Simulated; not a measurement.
## Ce (Fm-3m, 1 atom in the cell): vibrational entropy S against temperature, fitted and tested on a withheld row

System: Ce (Fm-3m, 1 atom in the cell), 1 Ce in the cell. Cell as run: a = 3.238, b = 3.238, c = 3.238 Å, angles 60.0, 60.0, 60.0°, 1 atoms. From the study “Lattice dynamics of Ce (Fm-3m, 1 atom in the cell)”.

Method: DFT PBEsol, scalar-relativistic, plane waves, PAW. Settings shared by all rows: cutoff 420 eV, 16×16×16 k-mesh, 4×4×4 q-mesh, Methfessel-Paxton occupations, smearing width 0.2 eV. This run has no spin polarisation, although Ce can carry a moment. The phonon runs are without spin polarisation, although Ce often carries a moment. The 4f shell is treated without a U, so valence and screening may be off. Spin-orbit coupling is left out, which can matter for the heavy elements here. These are harmonic frequencies at zero temperature: anharmonic shifts, linewidths and thermal expansion are left out.

Harmonic thermodynamic functions per atom, from the density of states. Interpolated from a 4×4×4 q mesh.

The table, with one value held back:

| temperature (K) | vibrational entropy S (J/mol-atom/K) |
| --- | --- |
| 0 | 0.00 |
| 50 | 8.62 |
| 100 | 21.42 |
| 200 | 37.34 |
| 300 | 47.19 |
| 400 | 54.27 |
| 500 | ? |
| 600 | 64.32 |
| 700 | 68.15 |
| 800 | 71.47 |
| 900 | 74.40 |
| 1000 | 77.02 |

**Question.** What vibrational entropy S should the row at temperature = 500 K hold? Fit a suitable law to the other rows.

**Law.** At high temperature the harmonic entropy is S = 3R [ln(T/θ₀) + 1] + b/T², with kθ₀ the geometric mean of ħω, so S − 3R ln T is a straight line in 1/T² (3R = 24.943 J/(mol K), T in K). Only rows from 300 K up are used. In symbols, S − 3R ln T = c0 + c1 (10⁴/T²), with vibrational entropy S in J/mol-atom/K.

**Fit.** Least squares on 7 rows: the means are 0.0371096 for 10⁴/T² and -95.2259 for S − 3R ln T; the sums about the means are Sxx = 0.00829651 and Sxy = 0.0161881. So c1 = Sxy/Sxx = 1.9512 and c0 = -95.2259 − c1 × 0.0371096 = -95.2983.

| temperature (K) | 10⁴/T² | S − 3R ln T | computed | fit | computed − fit |
| --- | --- | --- | --- | --- | --- |
| 300 | 0.11111 | -95.0817 | 47.19 | 47.190 | 0.000 |
| 400 | 0.0625 | -95.1775 | 54.27 | 54.271 | -0.001 |
| 600 | 0.027778 | -95.2412 | 64.32 | 64.317 | 0.003 |
| 700 | 0.020408 | -95.2562 | 68.15 | 68.148 | 0.002 |
| 800 | 0.015625 | -95.2669 | 71.47 | 71.469 | 0.001 |
| 900 | 0.012346 | -95.2749 | 74.40 | 74.401 | -0.001 |
| 1000 | 0.01 | -95.2829 | 77.02 | 77.024 | -0.004 |

The intercept is 3R (1 − ln θ₀), so θ₀ = exp(1 − c0/3R) = 124 K, or 86.2 cm⁻¹.

**Prediction.** At temperature = 500 K, 10⁴/T² = 0.04, the fit gives S − 3R ln T = -95.2203, so the law predicts 59.793 J/mol-atom/K. The computed value is 59.79 J/mol-atom/K, within one unit of its last digit of the prediction. The row lies between fitted rows, so this is an interpolation.

The run (DFPT phonons, PBEsol, Ce, 1 atom, k-mesh 16×16×16, cutoff 420 eV, q-mesh 4×4×4) took 3.5 min on 4 threads of Arm Neoverse V2, shared host.

[Hosts, paths, dates, database ids (printed as entryN), source tags and the programs' standing remarks are cut or masked in the printed files.]
